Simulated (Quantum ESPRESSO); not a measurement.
# Collinear magnetic orders of VI3 with Quantum ESPRESSO, part 2 of 2

Aim: find out which collinear order of VI3 costs least.

Quantum ESPRESSO 7.5; PBE with U = 3.2 eV on V d (ortho-atomic projectors); plane waves with GBRV 1.5 PBE potentials, no spin-orbit coupling.

So far, absolute magnetization (μB): step 2 (start 1: ferro ++) 6.96.

### Step 3. Run 2 (antiferro +−)

The input, pw.in:

```
&CONTROL
  calculation = 'scf'
  prefix = 'pwscf'
  outdir = './tmp'
  pseudo_dir = './pseudo'
  disk_io = 'nowf'
/
&SYSTEM
  ibrav = 0
  celldm(1) = 8
  nat = 8
  ntyp = 3
  ecutwfc = 40
  ecutrho = 280
  nbnd = 46
  occupations = 'smearing'
  smearing = 'fd'
  degauss = 0.00367493
  nspin = 2
  starting_magnetization(1) = 0.1538
  starting_magnetization(2) = -0.1538
  starting_magnetization(3) = 0
/
&ELECTRONS
  conv_thr = 1.6d-08
  electron_maxstep = 150
  mixing_beta = 0.3
/
ATOMIC_SPECIES
V1     50.9415 v_pbe_v1.4.uspp.F.UPF
V2     50.9415 v_pbe_v1.4.uspp.F.UPF
I     126.9045 i_pbe_v1.uspp.F.UPF
CELL_PARAMETERS alat
   2.4628437976402    0.0000000000000    0.0000000000000
   0.0000000000000    0.8716514109005    0.0000000000000
  -1.2184471505061    0.0000000000000    2.2407489169868
ATOMIC_POSITIONS crystal
V1      0.6658519000    0.5000000000    0.3363186900
V2      0.3333223700    0.0000000000    0.6634780000
I       0.7803594700    0.0000000000    0.2181002800
I       0.4360535500    0.0000000000    0.2146034100
I       0.7786081600    0.0000000000    0.5576680400
I       0.2207009000    0.5000000000    0.7831209500
I       0.5637445300    0.5000000000    0.7846518300
I       0.2213591200    0.5000000000    0.4420578100
K_POINTS automatic
6 6 6 0 0 0
HUBBARD {ortho-atomic}
U V1-3d 3.2000
U V2-3d 3.2000
```

Run with:

```
OMP_NUM_THREADS=1 mpirun -n 4 pw.x -nk 4 -in pw.in > pw.out
```

The log of the run:

```text
[banner, memory and clock lines left out]
Program PWSCF v.7.5 starts

     Message from routine setup:
     using ibrav=0 with symmetry is DISCOURAGED, use correct ibrav instead

     bravais-lattice index     =            0
     lattice parameter (alat)  =       8.0000  a.u.
     unit-cell volume          =    2462.8778 (a.u.)^3
     number of atoms/cell      =            8
     number of atomic types    =            3
     number of electrons       =        68.00
     number of Kohn-Sham states=           46
     kinetic-energy cutoff     =      40.0000  Ry
     charge density cutoff     =     280.0000  Ry
     scf convergence threshold =      1.6E-08
     mixing beta               =       0.3000
     number of iterations used =            8  plain     mixing
     Exchange-correlation= SLA  PW   PBE  PBE
                           (   1   4   3   4   0   0   0)
     Hubbard projectors: ortho-atomic
     Hubbard parameters of DFT+U (Dudarev formulation) in eV:
     U(V1-3d) =  3.2000
     U(V2-3d) =  3.2000

     Internal variables: lda_plus_u =T, lda_plus_u_kind = 0

     Internal variables: orbital_resolved =F, hub_pot_fix =F, apply_U = F

     celldm(1)=   8.000000  celldm(2)=   0.000000  celldm(3)=   0.000000
     celldm(4)=   0.000000  celldm(5)=   0.000000  celldm(6)=   0.000000

     crystal axes: (cart. coord. in units of alat)
               a(1) = (   2.462844   0.000000   0.000000 )
               a(2) = (   0.000000   0.871651   0.000000 )
               a(3) = (  -1.218447   0.000000   2.240749 )

     reciprocal axes: (cart. coord. in units 2 pi/alat)
               b(1) = (  0.406035 -0.000000  0.220789 )
               b(2) = (  0.000000  1.147248 -0.000000 )
               b(3) = (  0.000000  0.000000  0.446279 )

     PseudoPot. # 1 for V  read from file:
     v_pbe_v1.4.uspp.F.UPF
     Pseudo is Ultrasoft + core correction, Zval = 13.0

     PseudoPot. # 2 for V  read from file:
     v_pbe_v1.4.uspp.F.UPF
     Pseudo is Ultrasoft + core correction, Zval = 13.0

     PseudoPot. # 3 for I  read from file:
     i_pbe_v1.uspp.F.UPF
     Pseudo is Ultrasoft + core correction, Zval =  7.0

     atomic species   valence    mass     pseudopotential
     V1               13.00    50.94150     V ( 1.00)
     V2               13.00    50.94150     V ( 1.00)
     I                 7.00   126.90450     I ( 1.00)

     Starting magnetic structure
     atomic species   magnetization
     V1              0.154
     V2             -0.154
     I               0.000

      2 Sym. Ops. (no inversion) found

   Cartesian axes

     site n.     atom                  positions (alat units)
         1        V1     tau(   1) = (   1.2301027   0.4358257   0.7536057  )
         2        V2     tau(   2) = (   0.0125081   0.0000000   1.4866876  )
         3        I      tau(   3) = (   1.6561598   0.0000000   0.4887080  )
         4        I      tau(   4) = (   0.8124489   0.0000000   0.4808724  )
         5        I      tau(   5) = (   1.2381012   0.0000000   1.2495941  )
         6        I      tau(   6) = (  -0.4106396   0.4358257   1.7547774  )
         7        I      tau(   7) = (   0.4323579   0.4358257   1.7582077  )
         8        I      tau(   8) = (   0.0065489   0.4358257   0.9905406  )

     number of k points=    80  Fermi-Dirac smearing, width (Ry)=  0.0037
                       cart. coord. in units 2pi/alat
        k(    1) = (   0.0000000   0.0000000   0.0000000), wk =   0.0046296
        k(    2) = (   0.0000000   0.0000000   0.0743799), wk =   0.0092593
        k(    3) = (   0.0000000   0.0000000   0.1487598), wk =   0.0092593
        k(    4) = (   0.0000000   0.0000000  -0.2231397), wk =   0.0046296
        k(    5) = (   0.0000000   0.1912079   0.0000000), wk =   0.0092593
        [... 75 further k-points ...]

     Dense  grid:   194951 G-vectors     FFT dimensions: ( 108,  40, 120)

     Smooth grid:    84113 G-vectors     FFT dimensions: (  80,  30,  90)

     Check: negative core charge=   -0.000002
     Generating pointlists ...
     new r_m :   0.2724 (alat units)  2.1790 (a.u.) for type    1
     new r_m :   0.2724 (alat units)  2.1794 (a.u.) for type    2
     new r_m :   0.2724 (alat units)  2.1790 (a.u.) for type    3

     Initial potential from superposition of free atoms

     starting charge      67.9969, renormalised to      68.0000

     negative rho (up, down):  9.584E-04 9.602E-04

     STARTING HUBBARD OCCUPATIONS:

     =================== HUBBARD OCCUPATIONS ===================
     ------------------------ ATOM    1 ------------------------
     Tr[ns(  1)] (up, down, total) =   3.00000  0.00000  3.00000
     Atomic magnetic moment for atom   1 =   3.00000
     [... lines left out ...]
     ------------------------ ATOM    2 ------------------------
     Tr[ns(  2)] (up, down, total) =   0.00000  3.00000  3.00000
     Atomic magnetic moment for atom   2 =  -3.00000
     [... lines left out ...]
     Number of occupied Hubbard levels =    6.0000

     Atomic wfc used for Hubbard projectors are orthogonalized

     Starting wfcs are   44 randomized atomic wfcs +    2 random wfcs

     Self-consistent Calculation

     iteration #  1     ecut=    40.00 Ry     beta= 0.30
     Davidson diagonalization with overlap
     ethr =  1.00E-02,  avg # of iterations =  5.5

     =================== HUBBARD OCCUPATIONS ===================
     ------------------------ ATOM    1 ------------------------
     Tr[ns(  1)] (up, down, total) =   3.43722  0.53645  3.97366
     Atomic magnetic moment for atom   1 =   2.90077
     [... lines left out ...]
     ------------------------ ATOM    2 ------------------------
     Tr[ns(  2)] (up, down, total) =   0.53578  3.43683  3.97261
     Atomic magnetic moment for atom   2 =  -2.90106
     [... lines left out ...]
     Number of occupied Hubbard levels =    7.9463

     Threshold (ethr) on eigenvalues was too large:
     Diagonalizing with lowered threshold

     Davidson diagonalization with overlap
     ethr =  3.48E-04,  avg # of iterations =  2.6

     negative rho (up, down):  9.580E-04 9.819E-04

     total energy              =    -683.84043289 Ry
     estimated scf accuracy    <       0.23881149 Ry

     total magnetization       =    -0.00 Bohr mag/cell
     absolute magnetization    =     7.22 Bohr mag/cell

     iteration #  2     ecut=    40.00 Ry     beta= 0.30
     Davidson diagonalization with overlap
     ethr =  3.51E-04,  avg # of iterations =  3.4

     negative rho (up, down):  1.058E-03 1.113E-03

     total energy              =    -683.88276670 Ry
     estimated scf accuracy    <       0.35998548 Ry

     total magnetization       =    -0.01 Bohr mag/cell
     absolute magnetization    =     5.74 Bohr mag/cell

     [... further iterations left out ...]

     iteration # 21     ecut=    40.00 Ry     beta= 0.30
     Davidson diagonalization with overlap
     ethr =  8.98E-11,  avg # of iterations =  1.5

     negative rho (up, down):  2.230E-03 2.222E-03

     total energy              =    -683.98070146 Ry
     estimated scf accuracy    <       0.00000003 Ry

     total magnetization       =    -0.00 Bohr mag/cell
     absolute magnetization    =     5.88 Bohr mag/cell

     iteration # 22     ecut=    40.00 Ry     beta= 0.30
     Davidson diagonalization with overlap
     ethr =  3.90E-11,  avg # of iterations =  2.0

     negative rho (up, down):  2.230E-03 2.222E-03

     Magnetic moment per site  (integrated on atomic sphere of radius R)
     atom   1 (R=0.272)  charge= 11.2906  magn=  2.1930
     atom   2 (R=0.272)  charge= 11.2905  magn= -2.1939
     atom   3 (R=0.272)  charge=  4.3152  magn= -0.1082
     atom   4 (R=0.272)  charge=  4.3185  magn= -0.1024
     atom   5 (R=0.272)  charge=  4.3229  magn= -0.0930
     atom   6 (R=0.272)  charge=  4.3160  magn=  0.1071
     atom   7 (R=0.272)  charge=  4.3172  magn=  0.1042
     atom   8 (R=0.272)  charge=  4.3229  magn=  0.0928

     End of self-consistent calculation

     =================== HUBBARD OCCUPATIONS ===================
     ------------------------ ATOM    1 ------------------------
     Tr[ns(  1)] (up, down, total) =   3.00903  0.57531  3.58434
     Atomic magnetic moment for atom   1 =   2.43372
     [... lines left out ...]
     ------------------------ ATOM    2 ------------------------
     Tr[ns(  2)] (up, down, total) =   0.57463  3.00925  3.58389
     Atomic magnetic moment for atom   2 =  -2.43462
     [... lines left out ...]
     Number of occupied Hubbard levels =    7.1682

     Number of k-points >= 100: set verbosity='high' to print the bands.

     the Fermi energy is     2.5150 ev

!    total energy              =    -683.98070152 Ry
     estimated scf accuracy    <       0.00000001 Ry
     smearing contrib. (-TS)   =      -0.00000068 Ry
     internal energy E=F+TS    =    -683.98070085 Ry

     The total energy is F=E-TS. E is the sum of the following terms:
     one-electron contribution =    -407.93467982 Ry
     hartree contribution      =     219.25099744 Ry
     xc contribution           =    -329.76900819 Ry
     ewald contribution        =    -165.79567717 Ry
     Hubbard energy            =       0.26766689 Ry

     total magnetization       =    -0.00 Bohr mag/cell
     absolute magnetization    =     5.88 Bohr mag/cell

     convergence has been achieved in  22 iterations
```

It took 17 min on 4 MPI ranks of Arm Neoverse V1, shared host; peak memory 2.8 GiB.

Spin moment in the atom's sphere by atom:

```
atom  spin moment in the atom's sphere (μB)
  V1                                   2.19
  V2                                  -2.19
  I3                                  -0.11
  I4                                  -0.10
  I5                                  -0.09
  I6                                   0.11
  I7                                   0.10
  I8                                   0.09
```

Numbers from this step:

| Item | Value |
| --- | --- |
| smearing term TS | 9.22e-6 eV |
| magnetization | 0 μB |
| absolute magnetization | 5.88 μB |
| final state | antiferromagnetic |

### Step 4. Run 3, typed as no spin polarisation

pw.in: that of step 3 with these lines changed.

```diff
@@ -11,3 +11,3 @@
   nat = 8
-  ntyp = 3
+  ntyp = 2
   ecutwfc = 40
@@ -18,6 +18,2 @@
   degauss = 0.00367493
-  nspin = 2
-  starting_magnetization(1) = 0.1538
-  starting_magnetization(2) = -0.1538
-  starting_magnetization(3) = 0
 /
@@ -29,4 +25,3 @@
 ATOMIC_SPECIES
-V1     50.9415 v_pbe_v1.4.uspp.F.UPF
-V2     50.9415 v_pbe_v1.4.uspp.F.UPF
+V      50.9415 v_pbe_v1.4.uspp.F.UPF
 I     126.9045 i_pbe_v1.uspp.F.UPF
@@ -37,4 +32,4 @@
 ATOMIC_POSITIONS crystal
-V1      0.6658519000    0.5000000000    0.3363186900
-V2      0.3333223700    0.0000000000    0.6634780000
+V       0.6658519000    0.5000000000    0.3363186900
+V       0.3333223700    0.0000000000    0.6634780000
 I       0.7803594700    0.0000000000    0.2181002800
@@ -48,3 +43,2 @@
 HUBBARD {ortho-atomic}
-U V1-3d 3.2000
-U V2-3d 3.2000
+U V-3d 3.2000
```

The log of the run:

```text
     [... lines left out ...]
Program PWSCF v.7.5 starts
     [... lines left out ...]
     number of atoms/cell      =            8
     [... lines left out ...]
     number of electrons       =        68.00
     number of Kohn-Sham states=           46
     kinetic-energy cutoff     =      40.0000  Ry
     charge density cutoff     =     280.0000  Ry
     scf convergence threshold =      1.6E-08
     [... lines left out ...]
      2 Sym. Ops. (no inversion) found
     [... lines left out ...]
     number of k points=    80  Fermi-Dirac smearing, width (Ry)=  0.0037
     [... lines left out ...]
     iteration # 32     ecut=    40.00 Ry     beta= 0.30
     [... lines left out ...]
     Tr[ns(  1)] =   3.67394
     [... lines left out ...]
     Tr[ns(  2)] =   3.67336
     [... lines left out ...]
     the Fermi energy is     2.5700 ev
!    total energy              =    -683.72688284 Ry
     estimated scf accuracy    <       0.00000001 Ry
     smearing contrib. (-TS)   =      -0.00001806 Ry
     [... lines left out ...]
     convergence has been achieved in  32 iterations
```

The job ended after 12 min (4 MPI ranks; peak memory 1.9 GiB).

Numbers from this step:

```
smearing term TS : 2.46e-4 eV
final state      : non-magnetic (no spin polarisation)
```

### Step 5. Energies of the orders

An order is kept where moments of 0.15 μB or more survive with the typed signs; meshes match where a doubled cell samples the same k points as the first cell.

Orders:

```
               start        final state  typed order kept  energy over the lowest (meV a seeded atom)  largest site moment (μB)  net moment (μB a cell of the first run)  mesh matched  CPU time (s)
            ferro ++      ferromagnetic               yes                                         232                       2.4                                        4           yes          7921
        antiferro +-  antiferromagnetic               yes                                           0                     2.194                                        0           yes          4081
no spin polarisation       non-magnetic                 -                                        1727                         0                                        0           yes          2762
```

### Step 6. Fillings of the first corrected shells

```
       start  type  spin             occupation numbers
    ferro ++     V    up  0.341 0.342 0.718 0.809 0.992
    ferro ++     V  down  0.034 0.055 0.060 0.160 0.170
    ferro ++     V    up  0.341 0.342 0.717 0.810 0.992
    ferro ++     V  down  0.034 0.054 0.060 0.160 0.170
antiferro +-    V1    up  0.189 0.408 0.425 0.994 0.994
antiferro +-    V1  down  0.037 0.064 0.088 0.189 0.197
antiferro +-    V2    up  0.037 0.064 0.088 0.189 0.197
antiferro +-    V2  down  0.189 0.407 0.425 0.994 0.994
```

### Step 7. Outcome

| Item | Value |
| --- | --- |
| moments, largest by run | 2.40, 2.19, 0 μB |
| spread of the energies of the runs with moments | 232 meV a seeded atom |

What this shows: Under a U these runs seem to end in unlike orbital states: the fillings of their corrected shells differ, or their energies lie too far apart for exchange alone. The differences are then no exchange energies, and the ranking says little of the magnetic order. Seeding all runs from one set of occupation matrices is the usual remedy.

[Logs and program files are shortened in this print: banners, set-up blocks, solver, clock and traceback lines can be left out without a mark of their own.]

[Logs are printed without paths, hosts, clocks, repeated set-up lines and the standing remarks that a program may print on its own settings, such as how far it seeks lower states.]

[Hosts, paths, dates, database ids (printed as entryN), source tags and the programs' standing remarks are cut or masked in the printed files.]

[Where a cell is said to come from a database of computed structures, the database is the Materials Project.]
